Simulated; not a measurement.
**Quasi-harmonic thermodynamics of TePb (Fm-3m)**

Wanted: α(T), C_P(T) and B(T) of TePb in the quasi-harmonic approximation.

Main program and level: unnamed code; DFT LDA, scalar-relativistic, plane waves, PAW, in the first sound run; inputs show where later runs differ.

### Step 1. The structure

The structure is cubic, space group Fm-3m (No. 225). Conventional cell: a = 6.462 Å, b = 6.462 Å, c = 6.462 Å, α = 90.00°, β = 90.00°, γ = 90.00°. Nearest to Te lie 6 Pb at 3.23 Å. Nearest to Pb lie 6 Te at 3.23 Å. Farther neighbours and most contacts between anions are not listed.

### Step 2. Probe on a coarse mesh

Before spending time, one coarse run tells the gap and the pressure of the starting cell.

The input, input.yaml:

```yaml
crystal:
  lattice:
    - [0.0, 3.231, 3.231]
    - [3.231, 0.0, 3.231]
    - [3.231, 3.231, 0.0]
  atoms:
    - { symbol: Te, position: [0.5, 0.5, 0.5] }
    - { symbol: Pb, position: [0.0, 0.0, 0.0] }
kpoints:
  mp_grid: { grid: [6, 6, 6] }
hamiltonian:
  xc: lda
scf:
  occupations: { method: gaussian, width: 0.1 }
  lower_state_search: "off"
output:
  forces: true
  stress: true
  eigenvalues: true
```

Launch:

```
$ dft run input.yaml --threads 8 --pin off --max-ram 16384MiB --backend cpu --events-out ev --progress --plain --runs-dir out
```

Numbers of over 12 decimals in the logs are rounded to 6 here.

What it wrote:

```text
Engine: dft, aarch64-unknown-linux-gnu
Pseudopotentials: kind: paw
Pseudopotential: Te, paw, valence charge 16, recommended cutoff 420 eV (normal), Te.paw
Pseudopotential: Pb, paw, valence charge 14, recommended cutoff 420 eV (normal), Pb.paw
Functional definition: SPW92
  exchange = slater_x
  correlation = pw_c
Crystal: 2 atoms, lattice volume = 67.459 Å³
Basis set: ecut = 420 eV, 1363 PW (Γ)
Bands: 19, of which v1, the nominal top of the filled ones, is band 15 counted from 1 (14 counted from 0)
Symmetry: 48 space group operations
Space group: Fm-3m (ITA 225), of the structure as read, at distance tolerance 4.1e-5 Å
k-points: 16 of 216
Non-local potential: Te, projectors of the file, l = 0: 2, l = 1: 2, l = 2: 2, l = 3: 2
Non-local potential: Pb, projectors of the file, l = 0: 2, l = 1: 2, l = 2: 2, l = 3: 2
PAW form: soft (Blöchl's): semilocal exchange-correlation on the pseudo side does not see the compensation charge
PAW frozen core: Te, regenerated for the run's functional, and the local potential with it (the file was generated under x = pbe(κ = 0.804, μ = 0.219515), c = pbe(β = 0.066725))
PAW frozen core: Pb, regenerated for the run's functional, and the local potential with it (the file was generated under x = pbe(κ = 0.804, μ = 0.219515), c = pbe(β = 0.066725))
PAW one-centre angular grid: Te, 590 points (default); XC on 64 Gauss nodes
PAW one-centre angular grid: Pb, 590 points (default); XC on 64 Gauss nodes
Initial density: superposition of atomic densities (neutral atoms: chi_scale 0, normalization atom), corrected by the library's trained network
Initial wavefunctions: pseudopotential atomic-orbital guess
Functional: x = slater, c = lda
SCF iter   1: F=—  HF=-18430.260848 eV  |F-HF|=—  |Δ(HF+E_count)|=         —  Δρ=4.29e-3  dr2=7.12e-3  ethr=1.77e-3  ⟨swp⟩=6.4  Hψ=1555  notcnv=0
preconditioner: auto → none  [insulator: Δε(μ)=0.638 eV  Ē_g=14.622 eV  σ=0.100 eV  W_gap=1.00  n_scr=14 (ndim 8)  ℏωp=20.2 eV  f_vac=0.014  D(μ)=0.00/eV (n_scr^D=0)  ε∞_Penn≈2.9]
SCF iter   2: F=—  HF=-18430.256445 eV  |F-HF|=—  |Δ(HF+E_count)|=   4.40e-3  Δρ=1.80e-3  dr2=1.05e-3  ethr=2.37e-5  ⟨swp⟩=2.4  Hψ=653  notcnv=0
SCF iter   3: F=—  HF=-18430.256299 eV  |F-HF|=—  |Δ(HF+E_count)|=   1.46e-4  Δρ=4.61e-4  dr2=2.89e-4  ethr=3.51e-6  ⟨swp⟩=2.0  Hψ=459  notcnv=0
SCF iter   4: F=—  HF=-18430.256212 eV  |F-HF|=—  |Δ(HF+E_count)|=   8.72e-5  Δρ=1.47e-4  dr2=9.35e-6  ethr=9.63e-7  ⟨swp⟩=2.6  Hψ=438  notcnv=0
SCF iter   5: F=—  HF=-18430.256212 eV  |F-HF|=—  |Δ(HF+E_count)|=   2.75e-7  Δρ=2.70e-5  dr2=5.26e-7  ethr=3.12e-8  ⟨swp⟩=2.2  Hψ=538  notcnv=0
SCF iter   6: F=-18430.256212 eV  HF=-18430.256212 eV  |F-HF|=2.89e-9  |Δ(HF+E_count)|=   2.63e-7  Δρ=5.64e-6  dr2=1.40e-8  ethr=3.33e-10  ⟨swp⟩=6.8  Hψ=1569  notcnv=0
SCF 1 converged in 6 iterations: F = -18430.256212 eV  dr2 = 1.40e-8
  greatest PAW one-centre occupation: 0.999 electrons in one spin orbital (limit 2), on the Te atom at site 0 (counted from 0), in its partial waves of l = 2
SCF converged after 6 iterations
Free energy (F): -18430.256212 eV
Harris-Foulkes:  -18430.256212 eV  (|F-HF|=2.89e-9)
Internal energy: -18430.256212 eV  (E = F + TS)
E sigma→0 (E₀):  -18430.256212 eV
Entropy (-TS):   -0.000000 eV (-0.000 meV/atom)
Fermi energy:    8.665903 eV
--- Per-component energies (eV) ---
  E_band       = -325.089002
  E_kinetic    = 469.893347
  E_local      = -2396.483395  (includes V_loc(G=0)·N_el)
  E_nonlocal   = 49.370919
  E_hartree    = 1253.895268
  E_xc         = -343.347817
  E_vxc        = -238.748462  (∫ρ·V_xc dr)
  E_paw        = -14611.266155  (= ΣΔE_a)
  E_vpaw       = -716.911448  (= ΣTr[D̂ρ^β])
  E_aug_tail   = -0.000162  (compensation charges beyond the density's cutoff)
  E_ewald      = -2852.919164
  E_core_change = 0.600948  (= ΣΔE_core)
  E_smearing   = -0.000000  (= −TS)
  E_closure    = -0.000000  (closes the sum)
  Σ components = -18430.256212   (vs F -18430.256212, Δ=0.00e0)
--- Forces (eV/Å), atoms counted from 1 ---
  atom   1  Te     0.00000000     0.00000000     0.00000000
  atom   2  Pb    -0.00000000     0.00000000    -0.00000000
  max |Σ_I F_I| component: 2.67e-29 eV/Å
--- Stress (GPa, compression-positive) ---
       -1.704086       0.000000      -0.000000
       -0.000000      -1.704086      -0.000000
        0.000000       0.000000      -1.704086
  P = ⅓ Tr σ = -1.7041 GPa (-17.041 kbar)
--- Band table (eV; the first three rows and the last of 16) ---
  k-point 0: bands = [... 11 lower, 2.6170, 7.0241, 7.0241, 7.0241, 12.3500, 12.3500, 12.3500, 14.2035]
  k-point 1: bands = [... 11 lower, 1.9134, 7.0979, 7.0979, 7.3922, 11.1759, 11.4400, 11.4400, 14.0058]
  k-point 2: bands = [... 11 lower, 0.5461, 7.3190, 7.3190, 7.9499, 9.7353, 10.1597, 10.1597, 14.9261]
  k-point 15: bands = [... 11 lower, 0.4422, 4.1931, 5.0167, 7.1012, 11.0900, 12.6732, 14.2728, 14.3140]
```

It took 0.45 s on 8 threads of Arm Neoverse V1, shared host; peak memory 0.36 GiB; 1.8 s of CPU time.

In the SCF lines HF is the Harris–Foulkes energy and dr2 the Hartree energy of the density residual, in eV; the loop may stop once dr2 is under the threshold and the program's other checks hold. Hψ counts applications of the Hamiltonian.

Numbers from this step:

| Property | Result |
| --- | --- |
| pressure | -1.704 GPa |
| volume per atom | 33.73 Å³/atom |
| gap on the k-mesh | 0.6505 eV |

The start is under -1.7 GPa at this level and looks like an insulator or semiconductor on this mesh.

### Step 3. Finding the static equilibrium

Phonons are second derivatives about a minimum, so cell and atoms are relaxed first, inside the symmetry of the start.

input.yaml, the sections that differ from step 2:

```yaml
kpoints:
  mp_grid: { grid: [8, 8, 8] }
scf:
  occupations: { method: gaussian, width: 0.02 }
  lower_state_search: "off"
relax:
  adjacent_minimum: "off"
  f_tol: 0.005
  max_steps: 80
  cell: { stress_tol: 0.05 }
# crystal, hamiltonian, output: as in step 2
```

What it wrote:

```text
[...]
Crystal: 2 atoms, lattice volume = 67.459 Å³
Basis set: ecut = 420 eV, 1363 PW (Γ)
Bands: 19, of which v1, the nominal top of the filled ones, is band 15 counted from 1 (14 counted from 0)
Symmetry: 48 space group operations
[...]
k-points: 29 of 512
[...]
SCF iter   1: F=—  HF=-18430.259918 eV  |F-HF|=—  |Δ(HF+E_count)|=         —  Δρ=4.28e-3  dr2=7.18e-3  ethr=1.77e-3  ⟨swp⟩=6.8  Hψ=2900  notcnv=0
[...]
SCF iter   6: F=-18430.255074 eV  HF=-18430.255074 eV  |F-HF|=1.47e-9  |Δ(HF+E_count)|=   4.34e-7  Δρ=5.73e-6  dr2=1.60e-8  ethr=3.33e-10  ⟨swp⟩=7.1  Hψ=2900  notcnv=0
SCF 1 converged in 6 iterations: F = -18430.255074 eV  dr2 = 1.60e-8
[...]
relax step   1: F+E_penalty+E_count = -18430.25507392 eV  Δ(F+E_penalty+E_count) = +0.000e0 eV  max|allowed force component| = 1.788e-29 eV/Å  Δτ_max = 0.0000 Å  P = -1.708 GPa  Ω = 67.459 Å³  (6 SCF iters, dr2 threshold 1.00e-7 eV, accepted)
Crystal: 2 atoms, lattice volume = 64.072 Å³
Basis set: ecut = 420 eV, 1243 PW (Γ)
[...]
iter 1 solved again at ethr=2.36e-6 eV; its pass at ethr=3.10e-3 eV (dr2=7.09e-4 eV) is discarded
[...]
SCF iter   6: F=-18430.267776 eV  HF=-18430.267776 eV  |F-HF|=7.28e-12  |Δ(HF+E_count)|=  4.22e-10  Δρ=1.90e-7  dr2=1.65e-11  ethr=7.51e-12  ⟨swp⟩=1.8  Hψ=1706  notcnv=0
SCF 2 converged in 6 iterations: F = -18430.267776 eV  dr2 = 1.65e-11
relax step   2: F+E_penalty+E_count = -18430.26777615 eV  Δ(F+E_penalty+E_count) = -1.270e-2 eV  max|allowed force component| = 1.400e-29 eV/Å  Δτ_max = 0.0000 Å  P = +0.677 GPa  Ω = 64.072 Å³  energy of the carried Pulay correction = +5.766e-4 eV  (6 SCF iters, dr2 threshold 2.00e-7 eV, accepted)
Crystal: 2 atoms, lattice volume = 64.998 Å³
[...]
SCF iter   3: F=-18430.269409 eV  HF=-18430.269409 eV  |F-HF|=2.29e-8  |Δ(HF+E_count)|=   9.22e-7  Δρ=1.46e-5  dr2=7.79e-8  ethr=6.67e-10  ⟨swp⟩=4.8  Hψ=2767  notcnv=0
SCF 3 converged in 3 iterations: F = -18430.269409 eV  dr2 = 7.79e-8
relax step   3: F+E_penalty+E_count = -18430.26940921 eV  Δ(F+E_penalty+E_count) = -1.633e-3 eV  max|allowed force component| = 6.311e-29 eV/Å  Δτ_max = 0.0000 Å  P = -0.045 GPa  Ω = 64.998 Å³  energy of the carried Pulay correction = +4.140e-4 eV  (3 SCF iters, dr2 threshold 2.00e-7 eV, accepted)
[...]
SCF iter   6: F=-18430.269012 eV  HF=-18430.269012 eV  |F-HF|=3.64e-12  |Δ(HF+E_count)|=  3.64e-12  Δρ=9.24e-9  dr2=2.73e-14  ethr=1.00e-12  ⟨swp⟩=5.0  Hψ=2443  notcnv=0
SCF 4 converged in 6 iterations: F = -18430.269012 eV  dr2 = 2.73e-14
relax step   4: F+E_penalty+E_count = -18430.26901199 eV  Δ(F+E_penalty+E_count) = +3.972e-4 eV  max|allowed force component| = 6.153e-29 eV/Å  Δτ_max = 0.0000 Å  P = -0.048 GPa  Ω = 64.998 Å³  stress off target by 4.83e-2 GPa  SCF on the basis re-selected at this cell (its energy is not comparable with the rows above)  (6 SCF iters)
basis re-selected at this cell: Δ(F+E_penalty+E_count) = +3.972e-4 eV, ΔP = -0.003 GPa vs the last step (what re-selecting the basis moved, of the pressure what is left beyond the Pulay correction that the steps carried, after the strain that the cell walked since its last selection, with what the two solves' SCF thresholds leave and, on support functions, any second-order correction that the steps lacked; it is no m [...]
SCF converged after 6 iterations
Free energy (F): -18430.269012 eV
[...]
Internal energy: -18430.269012 eV  (E = F + TS)
E sigma→0 (E₀):  -18430.269012 eV
Fermi energy:    9.240290 eV
[...]
--- Stress (GPa, compression-positive) ---
       -0.048273      -0.000000      -0.000000
       -0.000000      -0.048273       0.000000
       -0.000000      -0.000000      -0.048273
  P = ⅓ Tr σ = -0.0483 GPa (-0.483 kbar)
--- Band table (eV; the first three rows and the last of 29) ---
  k-point 0: bands = [... 11 lower, 3.3158, 7.4838, 7.4838, 7.4838, 12.9954, 12.9954, 12.9954, 14.7262]
  k-point 1: bands = [... 11 lower, 2.8382, 7.5269, 7.5269, 7.7565, 12.1946, 12.3838, 12.3838, 14.5104]
  k-point 2: bands = [... 11 lower, 1.7848, 7.6612, 7.6612, 8.2417, 10.9841, 11.3225, 11.3225, 14.8211]
  k-point 28: bands = [... 11 lower, 0.7504, 4.9109, 4.9109, 8.5622, 10.5154, 14.1512, 14.1512, 15.8469]
--- Relaxed structure (3 steps of the walk, 3 accepted, 1 SCFs on fresh bases) ---
  F+E_penalty+E_count = -18430.26901199 eV   max|allowed force component| = 6.153e-29 eV/Å   (the final SCF, on the basis selected at the relaxed cell)
  cell:  # Å, volume = 64.9980 Å³
    - [0, 3.191220, 3.191220]
    - [3.191220, 0.0, 3.191220]
    - [3.191220, 3.191220, 0]
  atoms:
    - { symbol: Te, position: [0.500000, 0.500000, 0.500000] }
    - { symbol: Pb, position: [0, 0, 0] }
```

Wall time 2 s (8 threads); peak memory 0.42 GiB.

The steps of the relaxation:

```tsv
step	energy less that of the first step (eV)	largest force component (eV/Å)	pressure (GPa)	volume (Å³)
1	0.0000	0.0000	-1.71	67.46
2	-0.0127	0.0000	0.68	64.07
3	-0.0143	0.0000	-0.05	65.00
4*	-0.0139	0.0000	-0.05	65.00
```

Relaxation steps marked * repeat the geometry before them on a plane-wave basis chosen anew for their cell, so energy and pressure can jump there.

The run keeps the 48 symmetry operations that it works with, so distortions that break them were not tested.

```tsv
conventional cell, symmetrised	before	after	change
a (Å)	6.462	6.382	-1.2 %
b (Å)	6.462	6.382	-1.2 %
c (Å)	6.462	6.382	-1.2 %
volume (Å³/atom)	33.73	32.50	-3.6 %
```

The relaxed structure:

```xyz
2
Lattice="0.0000 3.1912 3.1912 3.1912 0.0000 3.1912 3.1912 3.1912 0.0000" Properties=species:S:1:pos:R:3 pbc="T T T"
Te    3.1912    3.1912    3.1912
Pb    0.0000    0.0000    0.0000
```

Numbers from this step:

```yaml
pressure: -0.04827 GPa
gap_on_the_k_mesh: 0.5721 eV
volume_per_atom: 32.50 Å³/atom
```

The relaxation ends with a pressure of -0.05 GPa.

(Continued in part 2 of 4.)

[Logs are printed without paths, hosts, clocks, repeated set-up lines and the standing remarks that a program may print on its own settings, such as how far it seeks lower states.]

[Hosts, paths, dates, database ids (printed as entryN), source tags and the programs' standing remarks are cut or masked in the printed files.]

[A step with changed settings may run another functional than the one named; its input shows which.]
